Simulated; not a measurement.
# Bi_Si (+1) in a 72-atom cell of SiO2 (P3_121)

How does the lattice of SiO2 (P3_121) respond to Bi_Si at charge +1, and which states lie at the filling edge? The model is a cell of 72 host atoms with 1 Si taken out and 1 Bi put in.

Calculated with an electronic-structure code; plane-wave PAW DFT, r2SCAN; relaxation and single points of a defect supercell at fixed charge in a uniform background.

## 1. Starting point

The cell holds 72 atoms: 23 Si, 48 O and 1 Bi. Its edges and angles: a = 9.842 Å, b = 9.842 Å, c = 10.833 Å, α = 90.0°, β = 90.0°, γ = 120.0°. It derives from SiO2 (space group P3_121). Nearest the centre at fractional (0.266, 0.266, 0.500): Bi10 at 0.00 Å, O9 at 1.61 Å, O14 at 1.61 Å, O16 at 1.62 Å, O4 at 1.62 Å, Si30 at 3.06 Å, Si38 at 3.06 Å, Si12 at 3.06 Å. The cell carries charge +1.

Structure file:

```xyz
72
Lattice="9.8422 0.0000 0.0000 -4.9211 8.5236 0.0000 0.0000 0.0000 10.8331" Properties=species:S:1:pos:R:3 pbc="T T T"
Si    1.3066    2.2631    0.0000
Si   -1.1539    1.9987    3.6110
Si    2.3079    0.0000    1.8055
O     0.3072    1.7610    4.2497
O     0.7818    3.6474    0.6387
O    -1.0891    3.1152    2.4442
O     1.3715    1.1466    1.1668
O     3.2424    0.6144    2.9723
O     2.7678    2.5008    4.7778
Bi    1.3066    2.2631    5.4165
Si   -1.1539    1.9987    9.0276
Si    2.3079    0.0000    7.2220
O     0.3072    1.7610    9.6663
O     0.7818    3.6474    6.0552
O    -1.0891    3.1152    7.8608
O     1.3715    1.1466    6.5833
O     3.2424    0.6144    8.3889
O     2.7678    2.5008   10.1944
Si   -1.1539    6.5249    0.0000
Si   -3.6145    6.2605    3.6110
Si   -0.1527    4.2618    1.8055
O    -2.1533    6.0228    4.2497
O    -1.6787    7.9092    0.6387
O    -3.5496    7.3770    2.4442
O    -1.0891    5.4084    1.1668
O     0.7818    4.8762    2.9723
O     0.3072    6.7626    4.7778
Si   -1.1539    6.5249    5.4165
Si   -3.6145    6.2605    9.0276
Si   -0.1527    4.2618    7.2220
O    -2.1533    6.0228    9.6663
O    -1.6787    7.9092    6.0552
O    -3.5496    7.3770    7.8608
O    -1.0891    5.4084    6.5833
O     0.7818    4.8762    8.3889
O     0.3072    6.7626   10.1944
Si    6.2277    2.2631    0.0000
Si    3.7672    1.9987    3.6110
Si    7.2290    0.0000    1.8055
O     5.2283    1.7610    4.2497
O     5.7029    3.6474    0.6387
O     3.8320    3.1152    2.4442
O     6.2926    1.1466    1.1668
O     8.1635    0.6144    2.9723
O     7.6889    2.5008    4.7778
Si    6.2277    2.2631    5.4165
Si    3.7672    1.9987    9.0276
Si    7.2290    0.0000    7.2220
O     5.2283    1.7610    9.6663
O     5.7029    3.6474    6.0552
O     3.8320    3.1152    7.8608
O     6.2926    1.1466    6.5833
O     8.1635    0.6144    8.3889
O     7.6889    2.5008   10.1944
Si    3.7672    6.5249    0.0000
Si    1.3066    6.2605    3.6110
Si    4.7684    4.2618    1.8055
O     2.7678    6.0228    4.2497
O     3.2424    7.9092    0.6387
O     1.3715    7.3770    2.4442
O     3.8320    5.4084    1.1668
O     5.7029    4.8762    2.9723
O     5.2283    6.7626    4.7778
Si    3.7672    6.5249    5.4165
Si    1.3066    6.2605    9.0276
Si    4.7684    4.2618    7.2220
O     2.7678    6.0228    9.6663
O     3.2424    7.9092    6.0552
O     1.3715    7.3770    7.8608
O     3.8320    5.4084    6.5833
O     5.7029    4.8762    8.3889
O     5.2283    6.7626   10.1944
```

Screening for the image-charge correction: ε∞ = (2.49, 2.49, 2.52), ε0 = (4.64, 4.64, 4.86), computed on the host (DFPT, PBEsol, on the r2SCAN cell), and a cell off the functional's own equilibrium shifts the ionic part.

The cell's shortest repeat is 9.8 Å.

## 2. Geometry, r2SCAN

Random displacements of about 0.05 Å break the site symmetry at the start, so that the relaxation can reach a distorted minimum if there is one. Forces are taken at one point at (¼, ¼, ¼). The cell holds 1 electron fewer than the neutral one, with a uniform background that keeps it neutral on the whole.

qp1.relax/input.yaml

```yaml
crystal:
  lattice:
    - [4.92110207, 0.0, 0.0]
    - [-2.46055103, 4.2617994, 0.0]
    - [0.0, 0.0, 5.41653476]
  atoms:
    - { symbol: Si, position: [0.53102872, 0.53102872, 0.0] }
    - { symbol: Si, position: [0.0, 0.46897128, 0.66666667] }
    - { symbol: Si, position: [0.46897128, 0.0, 0.33333333] }
    - { symbol: O, position: [0.26903805, 0.413213, 0.78458424] }
    - { symbol: O, position: [0.586787, 0.85582505, 0.11791757] }
    - { symbol: O, position: [0.14417495, 0.73096195, 0.4512509] }
    - { symbol: O, position: [0.413213, 0.26903805, 0.21541576] }
    - { symbol: O, position: [0.73096195, 0.14417495, 0.5487491] }
    - { symbol: O, position: [0.85582505, 0.586787, 0.88208243] }
  supercell: [2, 2, 2]
  defects: [{ substitution: { at: 9, symbol: Bi } }]
total_charge: 1
basis:
  ecutwfc: 500
  xc_grid: 2
hamiltonian:
  xc: r2scan
  pseudopotentials: { kind: paw, paw: { folder: soft_1 } }
kpoints:
  mp_grid: { grid: [1, 1, 1], shift: [0.25, 0.25, 0.25] }
scf:
  occupations: { method: fixed }
  max_iter: 60
output:
  forces: true
  charged_corrections: { epsilon: [2.49, 2.49, 2.52], static_epsilon: [4.64, 4.64, 4.86] }
relax:
  f_tol: 0.02
  max_steps: 80
  random_displacement: { amplitude: 0.05, seed: 4517 }
checkpoint:
  write: "../qp1.relax.run"
  compress: false
  write_wavefunctions: true
  write_every: 100000
```

Started as:

```console
$ dft run input.yaml --threads 4 --pin off --max-ram 15073MiB --backend cpu --events-out ev --progress --plain --runs-dir out
```

Numbers of over 12 decimals in the logs are rounded to 6 here.

Output:

```text
[... repeated set-up lines and file paths are left out, and long positions are rounded to six places ...]
Engine: dft, aarch64-unknown-linux-gnu
Pseudopotentials: kind: paw
Pseudopotential: Si, paw, valence charge 4, recommended cutoff 500 eV (meta_gga), soft_1/Si.paw
Pseudopotential: O, paw, valence charge 6, recommended cutoff 500 eV (meta_gga), soft_1/O.paw
Pseudopotential: Bi, paw, valence charge 15, recommended cutoff 500 eV (meta_gga), soft_1/Bi.paw
Functional definition: r2SCAN
  parameter k0 = 0.174
  parameter k1 = 0.065
  parameter a1 = 4.9479
  exchange = r2scan_x(k0 = k0, k1 = k1, a1 = a1)
  correlation = r2scan_c
Crystal: 72 atoms, lattice volume = 908.797 Å³
Basis set: ecut = 500 eV, 23025 PW (Γ), exchange–correlation on 144×144×160 points (8 copies of the dense FFT grid, shifted against one another)
Bands: 269, of which v1, the nominal top of the filled ones, is band 197 counted from 1 (196 counted from 0)
Symmetry: 1 space group operations
k-points: 1
Non-local potential: Si, projectors of the file, l = 0: 2, l = 1: 2, l = 2: 1
Non-local potential: O, projectors of the file, l = 0: 2, l = 1: 2, l = 2: 1
Non-local potential: Bi, projectors of the file, l = 0: 2, l = 1: 2, l = 2: 2, l = 3: 1
PAW form: soft (Blöchl's): semilocal exchange-correlation on the pseudo side does not see the compensation charge
PAW frozen core: Si, regenerated for the run's functional (the file was generated under x = pbe(κ = 0.804, μ = 0.219515), c = pbe(β = 0.066725))
PAW frozen core: O, regenerated for the run's functional (the file was generated under x = pbe(κ = 0.804, μ = 0.219515), c = pbe(β = 0.066725))
PAW frozen core: Bi, regenerated for the run's functional (the file was generated under x = pbe(κ = 0.804, μ = 0.219515), c = pbe(β = 0.066725))
PAW one-centre angular grid: Si, 302 points (default); XC on 160 Gauss nodes
PAW one-centre angular grid: O, 302 points (default); XC on 160 Gauss nodes
PAW one-centre angular grid: Bi, 590 points (default); XC on 160 Gauss nodes
Initial density: superposition of atomic densities (chi_scale 0.1, normalization cell, long waves kept (reshape's long-wave potential 0.37 eV rms))
Initial wavefunctions: pseudopotential atomic-orbital guess
Functional: x = r2scan, c = r2scan; τ floored in thin density (d = 2e-4 eV/Å³)
SCF iter   1: F=—  HF=-54511.113017 eV  |F-HF|=—  |Δ(HF+E_count)|=         —  Δρ=1.37e-1  dr2=1.55e2  dr2_τ=1.79e1  ethr=3.10e-3  ⟨swp⟩=5.0  Hψ=1073  notcnv=0  defer=70
preconditioner: auto → Resta (q_TF=auto, 2.374 Å⁻¹)  ε∞=2.6  [insulator: Δε(μ)=5.173 eV  Ē_g=19.258 eV  n_scr=212 (ndim 8)  ℏωp=24.1 eV  f_vac=0.004  ε∞_Penn≈2.6]
SCF iter   2: F=—  HF=-54473.002076 eV  |F-HF|=—  |Δ(HF+E_count)|=    3.81e1  Δρ=4.46e-2  dr2=9.42e0  dr2_τ=3.08e0  ethr=3.10e-3  ⟨swp⟩=4.0  Hψ=627  notcnv=0  defer=69
SCF iter   3: F=—  HF=-54476.077616 eV  |F-HF|=—  |Δ(HF+E_count)|=    3.08e0  Δρ=2.19e-2  dr2=2.41e0  dr2_τ=1.74e-1  ethr=2.39e-3  ⟨swp⟩=3.0  Hψ=207  notcnv=0  defer=70
SCF iter   4: F=—  HF=-54476.522447 eV  |F-HF|=—  |Δ(HF+E_count)|=   4.45e-1  Δρ=2.43e-3  dr2=3.51e-2  dr2_τ=5.74e-3  ethr=6.13e-4  ⟨swp⟩=3.0  Hψ=424  notcnv=0  defer=70
SCF iter   5: F=—  HF=-54476.534386 eV  |F-HF|=—  |Δ(HF+E_count)|=   1.19e-2  Δρ=1.06e-3  dr2=7.28e-3  dr2_τ=9.79e-4  ethr=8.90e-6  ⟨swp⟩=3.0  Hψ=402  notcnv=0  defer=70
SCF iter   6: F=—  HF=-54476.536419 eV  |F-HF|=—  |Δ(HF+E_count)|=   2.03e-3  Δρ=3.23e-4  dr2=7.29e-4  dr2_τ=8.57e-5  ethr=1.85e-6  ⟨swp⟩=2.0  Hψ=417  notcnv=0  defer=70
SCF iter   7: F=—  HF=-54476.536708 eV  |F-HF|=—  |Δ(HF+E_count)|=   2.89e-4  Δρ=6.14e-5  dr2=2.63e-5  dr2_τ=3.56e-6  ethr=1.85e-7  ⟨swp⟩=2.0  Hψ=396  notcnv=0  defer=70
SCF iter   8: F=-54476.536736 eV  HF=-54476.536737 eV  |F-HF|=7.27e-7  |Δ(HF+E_count)|=   2.91e-5  Δρ=2.77e-5  dr2=4.87e-6  dr2_τ=5.94e-7  ethr=2.54e-9  ⟨swp⟩=5.0  Hψ=1008  notcnv=0
SCF 1 converged in 8 iterations: F = -54476.536736 eV  dr2 = 4.87e-6
  greatest PAW one-centre occupation: 0.993 electrons in one spin orbital (limit 2), on the Bi atom at site 9 (counted from 0), in its partial waves of l = 2
relax step   1: F+E_penalty+E_count = -54476.53673645 eV  Δ(F+E_penalty+E_count) = +0.000e0 eV  max|allowed force component| = 2.757e1 eV/Å  Δτ_max = 0.0000 Å  (8 SCF iters, dr2 threshold 1.00e-5 eV, accepted)
[... the SCF cycles and remarks between the steps are left out from here to the last step ...]
relax step   2: F+E_penalty+E_count = -54488.20059479 eV  Δ(F+E_penalty+E_count) = -1.166e1 eV  max|allowed force component| = 6.368e0 eV/Å  Δτ_max = 0.1995 Å  (6 SCF iters, dr2 threshold 1.00e-4 eV, accepted)
relax step   3: F+E_penalty+E_count = -54491.29753274 eV  Δ(F+E_penalty+E_count) = -3.097e0 eV  max|allowed force component| = 3.240e0 eV/Å  Δτ_max = 0.2000 Å  (7 SCF iters, dr2 threshold 1.00e-4 eV, accepted)
relax step   4: F+E_penalty+E_count = -54492.30468185 eV  Δ(F+E_penalty+E_count) = -1.007e0 eV  max|allowed force component| = 8.712e-1 eV/Å  Δτ_max = 0.2000 Å  (7 SCF iters, dr2 threshold 1.00e-4 eV, accepted)
relax step   5: F+E_penalty+E_count = -54492.45673033 eV  Δ(F+E_penalty+E_count) = -1.520e-1 eV  max|allowed force component| = 1.469e-1 eV/Å  Δτ_max = 0.1862 Å  (7 SCF iters, dr2 threshold 5.49e-5 eV, accepted)
relax step   6: F+E_penalty+E_count = -54492.45459097 eV  Δ(F+E_penalty+E_count) = +2.139e-3 eV  max|allowed force component| = 1.606e-1 eV/Å  Δτ_max = 0.0984 Å  (8 SCF iters, dr2 threshold 1.35e-6 eV, rejected (line search))
SCF iter   1: F=—  HF=-54492.428385 eV  |F-HF|=—  |Δ(HF+E_count)|=         —  Δρ=4.03e-3  dr2=7.88e-2  dr2_τ=9.12e-1  ethr=2.07e-4  ⟨swp⟩=6.0  Hψ=540  notcnv=0  defer=70
SCF iter   2: F=—  HF=-54492.465135 eV  |F-HF|=—  |Δ(HF+E_count)|=   3.67e-2  Δρ=2.23e-3  dr2=2.62e-2  dr2_τ=1.59e-3  ethr=2.00e-5  ⟨swp⟩=3.0  Hψ=480  notcnv=0  defer=70
SCF iter   3: F=—  HF=-54492.464437 eV  |F-HF|=—  |Δ(HF+E_count)|=   6.99e-4  Δρ=1.23e-3  dr2=1.03e-2  dr2_τ=1.42e-3  ethr=6.64e-6  ⟨swp⟩=3.0  Hψ=397  notcnv=0  defer=70
SCF iter   4: F=—  HF=-54492.462753 eV  |F-HF|=—  |Δ(HF+E_count)|=   1.68e-3  Δρ=3.15e-4  dr2=4.54e-4  dr2_τ=7.78e-5  ethr=2.63e-6  ⟨swp⟩=3.0  Hψ=397  notcnv=0  defer=70
SCF iter   5: F=—  HF=-54492.462858 eV  |F-HF|=—  |Δ(HF+E_count)|=   1.05e-4  Δρ=1.38e-4  dr2=8.43e-5  dr2_τ=9.41e-6  ethr=1.15e-7  ⟨swp⟩=2.0  Hψ=395  notcnv=0  defer=70
SCF iter   6: F=—  HF=-54492.463681 eV  |F-HF|=—  |Δ(HF+E_count)|=   8.23e-4  Δρ=6.56e-5  dr2=2.97e-5  dr2_τ=3.39e-6  ethr=2.14e-8  ⟨swp⟩=2.0  Hψ=398  notcnv=0  defer=68
SCF iter   7: F=—  HF=-54492.463679 eV  |F-HF|=—  |Δ(HF+E_count)|=   1.91e-6  Δρ=1.32e-5  dr2=1.39e-6  dr2_τ=1.21e-7  ethr=7.55e-9  ⟨swp⟩=2.0  Hψ=382  notcnv=0  defer=68
SCF iter   8: F=—  HF=-54492.463679 eV  |F-HF|=—  |Δ(HF+E_count)|=   2.51e-7  Δρ=8.95e-6  dr2=6.26e-7  dr2_τ=6.26e-8  ethr=3.52e-10  ⟨swp⟩=2.0  Hψ=398  notcnv=0  defer=68
SCF iter   9: F=-54492.463679 eV  HF=-54492.463679 eV  |F-HF|=7.84e-9  |Δ(HF+E_count)|=   2.08e-8  Δρ=2.07e-6  dr2=3.15e-8  dr2_τ=3.09e-9  ethr=2.54e-11  ⟨swp⟩=3.0  Hψ=1050  notcnv=0
SCF 7 converged in 9 iterations: F = -54492.463679 eV  dr2 = 3.15e-8
relax step   7: F+E_penalty+E_count = -54492.46367940 eV  Δ(F+E_penalty+E_count) = -6.949e-3 eV  max|allowed force component| = 1.594e-2 eV/Å  Δτ_max = 0.0399 Å  (9 SCF iters, accepted)
NSCF: frozen V_eff on 1 k-points
the band table was solved once a step of the walk had ended and its energy, with any forces and stress, was formed, with the checks that follow a solve (1474 applications of the Hamiltonian). They found nothing against the state; [...]
iter 1 solved again at ethr=8.05e-12 eV; its pass at ethr=3.10e-3 eV (dr2=3.17e-8 eV) is discarded
SCF iter   1: F=—  HF=-54492.463679 eV  |F-HF|=—  |Δ(HF+E_count)|=         —  Δρ=2.08e-6  dr2=3.16e-8  dr2_τ=3.11e-9  ethr=8.05e-12  ⟨swp⟩=1.0  Hψ=749  notcnv=0
SCF iter   2: F=-54492.463679 eV  HF=-54492.463679 eV  |F-HF|=5.31e-9  |Δ(HF+E_count)|=   1.04e-8  Δρ=9.36e-7  dr2=8.53e-9  dr2_τ=5.32e-10  ethr=8.03e-12  ⟨swp⟩=4.0  Hψ=712  notcnv=0
SCF 8 converged in 2 iterations: F = -54492.463679 eV  dr2 = 8.53e-9
NSCF: frozen V_eff on 1 k-points
the band table was solved once a step of the walk had ended and its energy, with any forces and stress, was formed, with the checks that follow a solve (943 applications of the Hamiltonian). They found nothing against the state; [...]
SCF converged after 2 iterations
Free energy (F): -54492.463679 eV
Harris-Foulkes:  -54492.463679 eV  (|F-HF|=5.31e-9)
Internal energy: -54492.463679 eV  (E = F + TS)
E sigma→0 (E₀):  -54492.463679 eV
Fermi energy:    2.370789 eV
--- Per-component energies (eV) ---
  E_band       = -2016.478310
  E_kinetic    = 9585.337323
  E_local      = -24718.375077  (includes V_loc(G=0)·N_el)
  E_nonlocal   = 3380.658068
  E_hartree    = 9102.556874
  E_xc         = -4793.656124
  E_vxc        = -6290.341168  (∫ρ·V_xc dr)
  E_paw        = -30575.661522  (= ΣΔE_a)
  E_vpaw       = -2573.131823  (= ΣTr[D̂ρ^β])
  E_aug_tail   = 0.013592  (compensation charges beyond the density's cutoff)
  E_vtau       = 394.246963  (kinetic-family band-sum trace: ∫τ·v_τ [+ j·A + Jᵃ·Aᵃ] dr)
  E_ewald      = -16470.921040
  E_core_change = -2.415774  (= ΣΔE_core)
  E_smearing   = -0.000000  (= −TS)
  E_closure    = -0.000000  (closes the sum)
  E_deformation_potential = 12.139965  (in the stress; not in F)
  Σ components = -54492.463679   (vs F -54492.463679, Δ=0.00e0)
--- Forces (eV/Å), atoms counted from 1 ---
  atom   1  Si     0.00274690     0.00073105     0.00423895
  atom   2  Si     0.00479790     0.00403764     0.00284833
  [... 1 atom left out ...]
  atom   4  O     -0.00234728     0.00427639    -0.00091814
  [... 4 atoms left out ...]
  atom   9  O      0.00431382    -0.00224009    -0.00405451
  atom  10  Bi    -0.00181217    -0.01592823    -0.00209402
  [... 1 atom left out ...]
  atom  12  Si    -0.01117757     0.01220657    -0.00436732
  [... 1 atom left out ...]
  atom  14  O     -0.00597596     0.00526032     0.00054970
  [... 1 atom left out ...]
  atom  16  O      0.00868636     0.00026581     0.00601027
  [... 13 atoms left out ...]
  atom  30  Si    -0.00282658    -0.00349518     0.00290456
  [... 1 atom left out ...]
  atom  32  O      0.00139347    -0.00352667    -0.00301640
  [... 5 atoms left out ...]
  atom  38  Si     0.00113440     0.00273321     0.00110489
  [... 34 atoms left out ...]
  max |Σ_I F_I| component: 1.72e-3 eV/Å
--- Charged-cell corrections in eV (Makov–Payne, q = +1.000 e, ε = [4.640, 4.640, 4.860]) ---
  F (periodic)     = -54492.463679  (uncorrected; the corrections below are reported, never added to it)
  E_corr1          = +0.447975  (monopole, q²α_M/2ε̄L, of the cell on which ε is isotropic)
  F Makov-Payne    = -54492.015705  (F + E_corr1; no measured alignment; for a localised charge, not one spread in a band: unchecked)
  no potential alignment in this run, which stands beside a crystal: run the host's input off dft write-host-input, and read the two finished runs by dft place-levels (neither reads a slab, a wire or a sheet, whose cell leaves a vacuum)
--- Band table (eV) ---
  k-point 0: bands = ["-21.1825", "-21.1498", "-21.1338", "-20.5754", [... 261 left out ...] "15.1225", "15.1442", "15.2116", "15.2863"]
--- Relaxed structure (7 steps of the walk, 6 accepted, 0 SCFs on fresh bases) ---
  F+E_penalty+E_count = -54492.46367940 eV   max|allowed force component| = 1.594e-2 eV/Å
  atoms:
    - { symbol: Si, position: [0.272257, 0.272219, -9.576736125446615e-5] }
    - { symbol: Si, position: [-0.007330, 0.228759, 0.321778] }
    [... 1 atom left out ...]
    - { symbol: O, position: [0.128847, 0.184574, 0.360189] }
    [... 4 atoms left out ...]
    - { symbol: O, position: [0.482109, 0.307174, 0.446438] }
    - { symbol: Bi, position: [0.277603, 0.277540, 0.499977] }
    [... 1 atom left out ...]
    - { symbol: Si, position: [0.228766, -0.007665, 0.677898] }
    [... 1 atom left out ...]
    - { symbol: O, position: [0.307741, 0.482113, 0.553797] }
    [... 1 atom left out ...]
    - { symbol: O, position: [0.184367, 0.128373, 0.639463] }
    [... 13 atoms left out ...]
    - { symbol: Si, position: [0.229618, 0.521010, 0.675219] }
    [... 1 atom left out ...]
    - { symbol: O, position: [0.288137, 0.943286, 0.555066] }
    [... 5 atoms left out ...]
    - { symbol: Si, position: [0.521067, 0.229616, 0.324663] }
    [... 34 atoms left out ...]
```

The job ended after 2.6 min (4 threads of Arm Neoverse V2, shared host; peak memory 2.1 GiB).

Relaxation path:

```csv
step,energy less that of the first step (eV),largest force component (eV/Å)
1,0.0000,27.5652
2,-11.6639,6.3684
3,-14.7608,3.2404
4,-15.7679,0.8712
5,-15.9200,0.1469
6,-15.9179,0.1606
7,-15.9269,0.0159
```

Relaxation step 6 was tried and not accepted.

The atoms that moved most (Å, from the sites as typed, ahead of the random displacement, the mean shift of all atoms taken out):

```csv
atom,dx,dy,dz,length
O9,0.463,0.114,0.059,0.480
O14,-0.128,0.458,-0.055,0.479
O4,0.050,-0.191,-0.347,0.399
O16,-0.191,-0.056,0.345,0.398
O40,0.243,-0.031,-0.129,0.277
O34,-0.151,0.192,0.127,0.275
Si30,-0.154,0.176,0.094,0.252
Si38,0.229,-0.045,-0.093,0.251
```

The largest force component ends at 0.0159 eV/Å, within the tolerance of 0.02 eV/Å. The energy fell by 15.93 eV, counted from the randomly displaced start.

Neighbours of Bi10 at the end:

```csv
atom,distance (Å)
O14,1.971
O9,1.971
O16,1.983
O4,1.984
Si2,3.237
Si12,3.237
Si30,3.271
Si38,3.271
```

(Continued in part 2 of 2.)

[Logs are printed without paths, hosts, clocks, repeated set-up lines and the standing remarks that a program may print on its own settings, such as how far it seeks lower states.]

[Hosts, paths, dates, database ids (printed as entryN), source tags and the programs' standing remarks are cut or masked in the printed files.]

[A defect's name tells the site on which it was built; relaxed atoms can leave that site.]

[For some hosts the program warned that the k-mesh of the response run may be too coarse for force constants and the static dielectric constant; such warnings are not shown here.]
